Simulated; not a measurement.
# Charge state 0 of Se_N in Al3GaN4 (Pm), part 2 of 2

How does the lattice of Al3GaN4 (Pm) respond to Se_N at charge 0, and which states lie at the filling edge? The model is a cell of 32 host atoms with 1 N taken out and 1 Se put in.

Plane-wave PAW DFT, r2SCAN; relaxation and single points of a defect supercell.

So far: Starting point; Relaxation, r2SCAN.

**3. Single point**

Level of this step: plane-wave PAW DFT, r2SCAN; single point of a neutral defect supercell on the structure relaxed with r2SCAN; PAW set soft_1.

This run also reports how far each state near the gap is spread, and the spin density at the nuclei.

The input, q0_M1.point/input.yaml:

```yaml
crystal:
  checkpoint: "../q0_M1.relax.run"
  host: checkpoint
basis:
  ecutwfc: 500
  xc_grid: 2
hamiltonian:
  xc: r2scan
  pseudopotentials: { kind: paw, paw: { folder: soft_1 } }
kpoints:
  mp_grid: { grid: [2, 2, 2], shift: [0.5, 0.5, 0.5] }
magnetization:
  spin_polarized: true
  initial_magnetization: 1
  spin_locking: { lock_magnetization: hard }
scf:
  occupations: { method: fixed }
  max_iter: 100
output:
  forces: true
  eigenvalues: true
  charged_corrections:
    epsilon: [4.98, 4.78, 4.79]
    static_epsilon: [9.91, 8.59, 8.63]
    defect_position: [0.662926, 0.474628, 0.811702]
  eigenstates: { localisation: true }
  populations: true
  efg: {}
  band_densities: [{ bands: [v1, v1] }, { bands: [c1, c1] }]
  write_density: true
  write_potential: true
  volumetric_format: npy
  elf: true
checkpoint:
  read: "../q0_M1.relax.run"
  write: "../q0_M1.point.run"
  compress: false
  write_wavefunctions: false
  write_every: 100000
```

Launch:

```bash
$ dft run input.yaml --threads 4 --pin off --max-ram 15073MiB --backend cpu --events-out ev --progress --plain --runs-dir out
```

Numbers of over 12 decimals in the logs are rounded to 6 here.

Log:

```text
[...]
crystal.checkpoint: the structure is that of <dir>, a `relax` run, at its step 9: its result, under r2scan at a charge of 0 e; 32 atoms read, 0 with a starting moment; crystal.structure_sha256 for this input is
[...]
Crystal: 32 atoms, lattice volume = 340.692 Å³
Basis set: ecut = 500 eV, 8651 PW (Γ), exchange–correlation on 120×120×120 points (8 copies of the dense FFT grid, shifted against one another)
Bands: 122, of which v1, the nominal top of the filled ones, is band 90 counted from 1 (89 counted from 0)
Symmetry: 1 space group operations
[...]
k-points: 4 of 8 (time reversal used)
[...]
Stability of the state it starts from, as read at its close in the collinear treatment: not read, because the mixer in use, unlike msr1, does not test its closes by its own steps (another_mixer); its run was given moments
Starting moments: Σ|m| = 1 μB on 32 of 32 sites; this step starts from the density that it was given
[...]
SCF iter   1: F=—  HF=-32934.617534 eV  |F-HF|=—  |Δ(HF+E_count)|=         —  Δρ=2.12e-6 (↑2.10e-6 ↓2.12e-6)  dr2=4.98e-8  dr2_τ=2.10e-10  dr2_m=3.84e-12  M=1.000 μB ∫|m|=1.089 μB  β_m=1.20  ethr=8.82e-11  ⟨swp⟩=3.0  Hψ=2377  notcnv=0
[...]
SCF iter   2: F=-32934.617534 eV  HF=-32934.617534 eV  |F-HF|=2.05e-9  |Δ(HF+E_count)|=   2.34e-9  Δρ=1.58e-6 (↑1.58e-6 ↓1.58e-6)  dr2=2.92e-8  dr2_τ=1.24e-10  dr2_m=5.92e-13  M=1.000 μB ∫|m|=1.089 μB  ethr=2.78e-11  ⟨swp⟩=5.5  Hψ=3876  notcnv=0
SCF 1 converged in 2 iterations: F = -32934.617534 eV  dr2 = 2.92e-8
[...]
this state was not tested for a lower state beside it, because the mixer in use, unlike msr1, does not test its closes by its own steps (another_mixer; see scf.mixing.algorithm and scf.lower_state_search)
SCF converged after 2 iterations
Magnetization: 1.0000 μB (90.0000 up, 89.0000 down)
Absolute magnetization: 1.0932 μB (∫|ρ↑−ρ↓|, with the PAW one-centre terms)
[...]
Per-site moments (μB) at R_I (Å): [(0.032555, 0.768058), (0.00026194, 0.761756), (0.032540, 0.768029), [... 29 left out ...]
Free energy (F): -32934.617534 eV
[...]
Internal energy: -32934.617534 eV  (E = F + TS)
E sigma→0 (E₀):  -32934.617534 eV
Fermi energy:    11.742412 (↑ 11.742412, ↓ 8.584270) eV
[...]
--- Forces (eV/Å), atoms counted from 1 ---
  atom   1  Al     0.00146395     0.00830728    -0.00141731
  atom   2  Al     0.00303150    -0.00057065     0.00140821
  atom   3  Al    -0.00064310    -0.00587530    -0.00129139
  [... 8 atoms left out ...]
  atom  12  Al    -0.00016872    -0.00036519    -0.00389507
  [... 3 atoms left out ...]
  atom  16  Ga    -0.00030514     0.00126142    -0.00609130
  [... 3 atoms left out ...]
  atom  20  N      0.00272648    -0.00098927    -0.00001773
  [... 3 atoms left out ...]
  atom  24  N     -0.00457946    -0.00150264     0.00064971
  atom  25  N     -0.00021479    -0.00452694     0.00275800
  [... 1 atom left out ...]
  atom  27  N     -0.00020398     0.00298870     0.00228603
  [... 1 atom left out ...]
  atom  29  N      0.00253958     0.00006982    -0.00716122
  [... 1 atom left out ...]
  atom  31  Se    -0.00310655    -0.00158630     0.00314972
  [... 1 atom left out ...]
  max |Σ_I F_I| component: 3.17e-3 eV/Å
--- PAW observables at the nuclei: V_zz in 10²¹ V/m², potentials from the cell's mean, atoms counted from 1 ---
  atom   1  Al V_zz =    +1.243229   η = 0.3467   by run symmetry: allowed
            electrostatic potential = -1232.602045 V   contact ρ = 10108.689361 e/Å³   contact ρ_s (e/Å³): all electrons +0.988628, valence +0.941357
  [... 2 lines on atoms farther from the defect left out ...]
  atom   3  Al V_zz =    +1.241090   η = 0.3504   by run symmetry: allowed
[...]
atom  12  Al V_zz =    +4.797602   η = 0.0362   by run symmetry: allowed
[...]
atom  16  Ga V_zz =    +8.110296   η = 0.0741   by run symmetry: allowed
[...]
atom  20  N  V_zz =    +1.620874   η = 0.5112   by run symmetry: allowed
[...]
atom  24  N  V_zz =    -1.184546   η = 0.2899   by run symmetry: allowed
[...]
atom  25  N  V_zz =    -1.990423   η = 0.5423   by run symmetry: allowed
[...]
atom  27  N  V_zz =    -1.990707   η = 0.5422   by run symmetry: allowed
[...]
atom  29  N  V_zz =    -2.990777   η = 0.9053   by run symmetry: allowed
[...]
atom  31  Se V_zz =    +8.702000   η = 0.6840   by run symmetry: allowed
[...]
--- Band table (eV; the first three rows and the last of 8) ---
[...]
[... further k-points left out ...]
--- Löwdin populations: 32 sites ---
  site symbol       q [e]    m [muB]
     0     Al      2.1123     0.2188
     1     Al      1.8528     0.0018
     2     Al      2.1123     0.2187
  [... 8 atoms left out ...]
    11     Al      1.9612     0.0079
  [... 3 atoms left out ...]
    15     Ga     12.2769     0.0017
  [... 3 atoms left out ...]
    19      N      6.0132     0.0423
  [... 3 atoms left out ...]
    23      N      6.0737     0.0004
    24      N      5.9693     0.0681
  [... 1 atom left out ...]
    26      N      5.9694     0.0682
  [... 1 atom left out ...]
    28      N      6.0162     0.0805
  [... 1 atom left out ...]
    30     Se     16.1367     0.0078
  [... 1 atom left out ...]
  spilling = 0.005663 (of n_electrons = 179.000000)
--- Band densities, each state counted as filled ---
  window                                       electrons  max residual (eV)  cut levels
  bands: [v1, v1]                    1.000000 + 1.000000             3.0e-5           0
  bands: [c1, c1]                    1.000000 + 1.000000             2.5e-5           0
```

Run time: 16 s. Hardware: 4 threads of Intel Xeon Platinum 8488C (Sapphire Rapids), shared host; peak memory 1.6 GiB.

From eigenstates.tsv, first k-point; energies on the run's zero. The participation number counts the atoms that a state is spread over, of 32; bands count from 0.

```csv
spin,band,energy (eV),occupation,participation,largest share on,share
down,83,7.396,1.00,17.4,N29,0.10
down,84,7.445,1.00,14.2,N30,0.17
down,85,7.540,1.00,15.8,N29,0.13
down,86,7.765,1.00,13.0,Se31,0.19
down,87,7.877,1.00,12.2,Se31,0.21
down,88,8.012,1.00,9.6,Se31,0.24
down,89,13.669,0.00,13.1,Al1,0.15
down,90,14.259,0.00,23.4,Ga16,0.11
down,91,14.294,0.00,24.7,Ga16,0.11
down,92,14.414,0.00,27.0,Se31,0.07
down,93,14.526,0.00,25.9,Ga13,0.07
up,84,7.413,1.00,13.2,N30,0.19
up,85,7.502,1.00,15.7,N30,0.13
up,86,7.743,1.00,13.1,Se31,0.19
up,87,7.850,1.00,12.0,Se31,0.21
up,88,7.979,1.00,9.5,Se31,0.25
up,89,11.733,1.00,8.8,Al1,0.20
up,90,14.230,0.00,26.2,Ga16,0.08
up,91,14.259,0.00,20.1,Ga16,0.14
up,92,14.350,0.00,28.8,Se31,0.06
up,93,14.463,0.00,25.8,Ga13,0.07
up,94,14.677,0.00,26.9,Se31,0.07
```

Under r2SCAN at the first k-point of a 2×2×2 shifted mesh, the highest filled state is spin up, spread over 9 of 32 atoms, and the lowest empty one, 1.94 eV above it, is spin down, spread over 13 of 32 atoms.

Löwdin populations of the atoms near the centre, and their excess over far atoms of the same element, which can also hold differences between inequivalent host sites (the log counts sites from 0):

| atom | distance from the centre (Å) | electrons | excess |
| --- | --- | --- | --- |
| Se31 | 0.05 | 16.137 | - |
| Ga16 | 2.25 | 12.277 | 0.108 |
| Al12 | 2.29 | 1.961 | 0.113 |
| Al3 | 2.32 | 2.112 | 0.264 |
| Al1 | 2.33 | 2.112 | 0.264 |
| N20 | 3.08 | 6.013 | 0.000 |
| N27 | 3.10 | 5.969 | -0.043 |
| N25 | 3.10 | 5.969 | -0.043 |

The largest moments in the atoms' spheres: N29 0.06, N27 0.05, N25 0.05, N20 0.04, N23 0.03, N21 0.03 μB.

Isotropic hyperfine couplings from the contact spin densities (Fermi contact term with core polarisation, no dipolar part), the largest:

```
atom  isotope  distance from the centre (Å)  contact spin density (e/Å³)  A (MHz)
 Al1     27Al                          2.33                        0.989    170.8
 Al3     27Al                          2.32                        0.988    170.7
Ga13     69Ga                          3.63                        0.637    101.6
Ga14     69Ga                          3.67                        0.524     83.6
Al11     27Al                          3.17                        0.347     60.0
 N29      14N                          3.12                        0.976     46.7
Ga15     69Ga                          4.73                       -0.292    -46.5
 N27      14N                          3.10                        0.741     35.5
 N25      14N                          3.10                        0.741     35.5
 N21      14N                          3.20                        0.480     23.0
```

Spin density in the ab plane at fractional z = 0.812, through the centre, with atoms of Al and Ga and N and Se within 0.45 Å of it.

Values in units of 1e-2 e/Å³, 11 rows by 16 columns, each cell a mean:
```
 0.0  0.1  0.2  0.2  0.0  0.0  0.0  0.0  0.0  0.0  0.0  0.0  0.0  0.0  0.0  0.0
 0.0  0.1  0.1  0.0  0.0  0.0  0.0  0.0  0.0  0.0  0.0  0.0  0.0  0.0  0.0  0.0
 0.1  0.1  0.0  0.0  0.0  0.0  0.0  0.0  0.0  0.1  0.1  0.1  0.0  0.0  0.0  0.0
 0.0  0.0  0.0  0.0  0.0  0.1  0.0  0.0  0.1  0.1  0.1  0.0  0.0  0.0  0.0  0.0
 0.0  0.0  0.0  0.0  0.0  0.0  0.0  0.0  0.0  0.0  0.0  0.0  0.0  0.0  0.0  0.0
 0.0  0.0  0.0  0.0  0.0  0.0  0.0  0.0  0.0  0.1  0.0  0.1  0.0  0.0  0.0  0.0
 0.0  0.0  0.0  0.0  0.2  0.3  0.1  0.0  0.0  0.0  0.0  0.0  0.0  0.0  0.0  0.0
 0.0  0.0  0.0  0.2  0.7  0.8  0.4  0.1  0.0  0.0  0.1  0.1  0.1  0.0  0.0  0.0
 0.0  0.0  0.0  0.2  0.6  0.8  0.6  0.2  0.0  0.0  0.0  0.1  0.7  1.3  0.3  0.0
 0.0  0.0  0.0  0.0  0.2  0.3  0.2  0.1  0.0  0.0 -0.1  0.0  2.1  4.6  0.8  0.0
 0.0  0.0  0.2  0.3  0.0  0.1  0.1  0.0  0.0  0.0 -0.1 -0.1  0.3  0.6  0.2  0.0
```
Columns run along a (8.0 Å), rows up along b (8.0 Å). Atoms in or near the plane, at fractional coordinates: Al at (0.17, 0.42), Al at (0.67, 0.91), Ga at (0.33, 0.08), Ga at (0.86, 0.59), N at (0.33, 0.65), N at (0.83, 0.13), N at (0.16, 0.97), Se at (0.66, 0.47).

Valence density in the ab plane at fractional z = 0.812, through the centre, with atoms of Al and Ga and N and Se within 0.45 Å of it. It is the smooth field of the valence electrons, not physical close to the nuclei.

Ten steps, logarithmic in the rise over the least value, from '_' (0 e/Å³) to '@' (33 e/Å³), each cell a mean:
```
__::==++++--::..____________________________
__..--====::..______________________________
____..::::..________________________________
______..____________________________________
__________........__________________________
__________..------..__________________......
..______..--==++==::..______________..----::
..______..--==++==::..______........::++**==
..______..::--==--..____....::::::..::++++--
__________..::::..____..::--++++--::..::::..
______________________..::**@@@@==::....____
______________________..::**@@%%==::________
________________________..--++==::..________
________________________....::::..__________
____________________________....____________
__________________________________........__
______________........__________..--==--::..
____________..--==--..__________::==++++--..
____........::++##++::..______..::==++==--..
__..::----::::==**==..__________::------::..
__::--====--::::::..____________........____
```
Columns run along a (8.0 Å), rows up along b (8.0 Å). Atoms in or near the plane, at fractional coordinates: Al at (0.17, 0.42), Al at (0.67, 0.91), Ga at (0.33, 0.08), Ga at (0.86, 0.59), N at (0.33, 0.65), N at (0.83, 0.13), N at (0.16, 0.97), Se at (0.66, 0.47).

ELF in the ab plane at fractional z = 0.812, through the centre, with atoms of Al and Ga and N and Se within 0.45 Å of it. It is the smooth field of the valence electrons, not physical close to the nuclei.

Ten even steps from '_' (0.01) to '@' (0.85), each cell a mean:
```
==%%##::--%%##--....::::::..______::--::..__
--##%%%%@@@@**::____........________..______
..++%%@@@@**--__________..::--::....::..____
__..==++==::::::::..____..--++==::..::::..__
........::==####**==::__..----::....::......
::::....++%%@@%%%%%%++..__....______........
::::..::**@@##--##@@##::..................::
::::..::##@@**::##@@++::--++**++++--::____..
::..__::**@@@@%%@@##----##@@%%%%%%**::..__..
........==%%@@@@##--..++@@%%****@@%%==::::::
::::..____::++++--..::##%%**..::##@@**::....
..::..________..____::**%%++::--##%%++......
..........____::..__..==##%%##%%%%##--______
__..::==--..::--::____::++%%@@@@##==..______
__..--==--..::--::______::++##**--::----::__
....::::..__..::....______..::::--**%%%%**--
--......____..........::......--##@@%%%%@@##
==....::............::::::__..++@@%%--++@@@@
--::**##**==::______......__..**@@%%==**@@%%
::**@@@@@@##--..__........__..++@@@@@@@@%%++
--%%@@****%%++::::::........__::**@@@@##++..
```
Columns run along a (8.0 Å), rows up along b (8.0 Å). Atoms in or near the plane, at fractional coordinates: Al at (0.17, 0.42), Al at (0.67, 0.91), Ga at (0.33, 0.08), Ga at (0.86, 0.59), N at (0.33, 0.65), N at (0.83, 0.13), N at (0.16, 0.97), Se at (0.66, 0.47).

**4. A series in k-mesh**

The input, q0_M1.s0/input.yaml:

```yaml
crystal:
  checkpoint: "../q0_M1.relax.run"
  host: checkpoint
basis:
  ecutwfc: 500
  xc_grid: 2
hamiltonian:
  xc: r2scan
  pseudopotentials: { kind: paw, paw: { folder: soft_1 } }
kpoints:
  mp_grid: { grid: [1, 1, 1] }
magnetization:
  spin_polarized: true
  initial_magnetization: 1
  spin_locking: { lock_magnetization: hard }
scf:
  occupations: { method: fermi_dirac, width: 0.01 }
  max_iter: 100
output:
  forces: true
  eigenvalues: true
  charged_corrections:
    epsilon: [4.98, 4.78, 4.79]
    static_epsilon: [9.91, 8.59, 8.63]
    defect_position: [0.662926, 0.474628, 0.811702]
checkpoint:
  read: "../q0_M1.relax.run"
  write: "../q0_M1.s0.run"
  compress: false
  write_wavefunctions: false
  write_every: 100000
```

Single points on the same structure, on Intel Xeon Platinum 8488C (Sapphire Rapids), shared host:

```
            setting  threads  energy less the last (eV)  largest force (eV/Å)  SCF cycles   time  peak memory (GiB)
        1x1x1 Gamma        4                     3.2750                 0.525          12    7 s               0.92
1x1x1 quarter point        4                    -3.0436                 0.351          11  8.5 s                1.2
  1x1x1 zone corner        4                     3.9388                 0.297          11  6.4 s                1.1
        2x2x2 Gamma        4                     0.0957                 0.025           7   18 s                2.1
        3x3x3 Gamma        4                     0.0000                 0.020           8   53 s                2.3
```

From the caveats of place-levels on the r2SCAN run of this state at a 2×2×2 shifted mesh, each cut to its opening words:

- charge 0 (1 μB): its displacements don't fall off away from the defect: farther atoms stand 0.056 Å off the host's places
- charge 0 (1 μB): flagged: stability check not made

**5. Outcome**

* charge: 0
* total moment: 1.00 μB, locked in the input
* energy gained in the first finished relaxation of this state as set up: 11.67 eV, from the randomly displaced start
* largest displacement from the ideal sites: 0.43 Å
* neighbours of Se31: Ga 2.28, Al 2.30, Al 2.30, Al 2.31, N 3.06, N 3.06, N 3.12 Å
* move of Se31 off its site: 0.04 Å
* highest filled state at the first k-point: spin up, spread over 9 of 32 atoms
* lowest empty state at the first k-point: 1.94 eV above it, spin down, spread over 13 of 32 atoms
* largest contact hyperfine coupling: 171 MHz (27Al, Al1)

**Reading.** At charge 0 the cell relaxes by 11.67 eV from its start (a figure that depends in part on that start) in its first finished relaxation; after the last one (r2SCAN) atoms stand up to 0.43 Å from the ideal sites; at the first k-point the highest filled state is spread over 9 of 32 atoms and the lowest empty one lies 1.94 eV above it. place-levels (r2SCAN) holds charge 0 at 1 μB, and puts (+1/0) at 3.90 eV above the valence top, with a gap of 4.14 eV. The energy fell by 11.674 eV from the randomly displaced start; against the sites as typed, Al1 ends farthest off, by 0.43 Å, once the mean shift is taken out. Limits: the images are only 6.2 Å apart; r2SCAN makes the gap too small and tends to spread out bound carriers.

[Logs are printed without paths, hosts, clocks, repeated set-up lines and the standing remarks that a program may print on its own settings, such as how far it seeks lower states.]

[Hosts, paths, dates, database ids (printed as entryN), source tags and the programs' standing remarks are cut or masked in the printed files.]

[A defect's name tells the site on which it was built; relaxed atoms can leave that site.]

[For some hosts the program warned that the k-mesh of the response run may be too coarse for force constants and the static dielectric constant; such warnings are not shown here.]
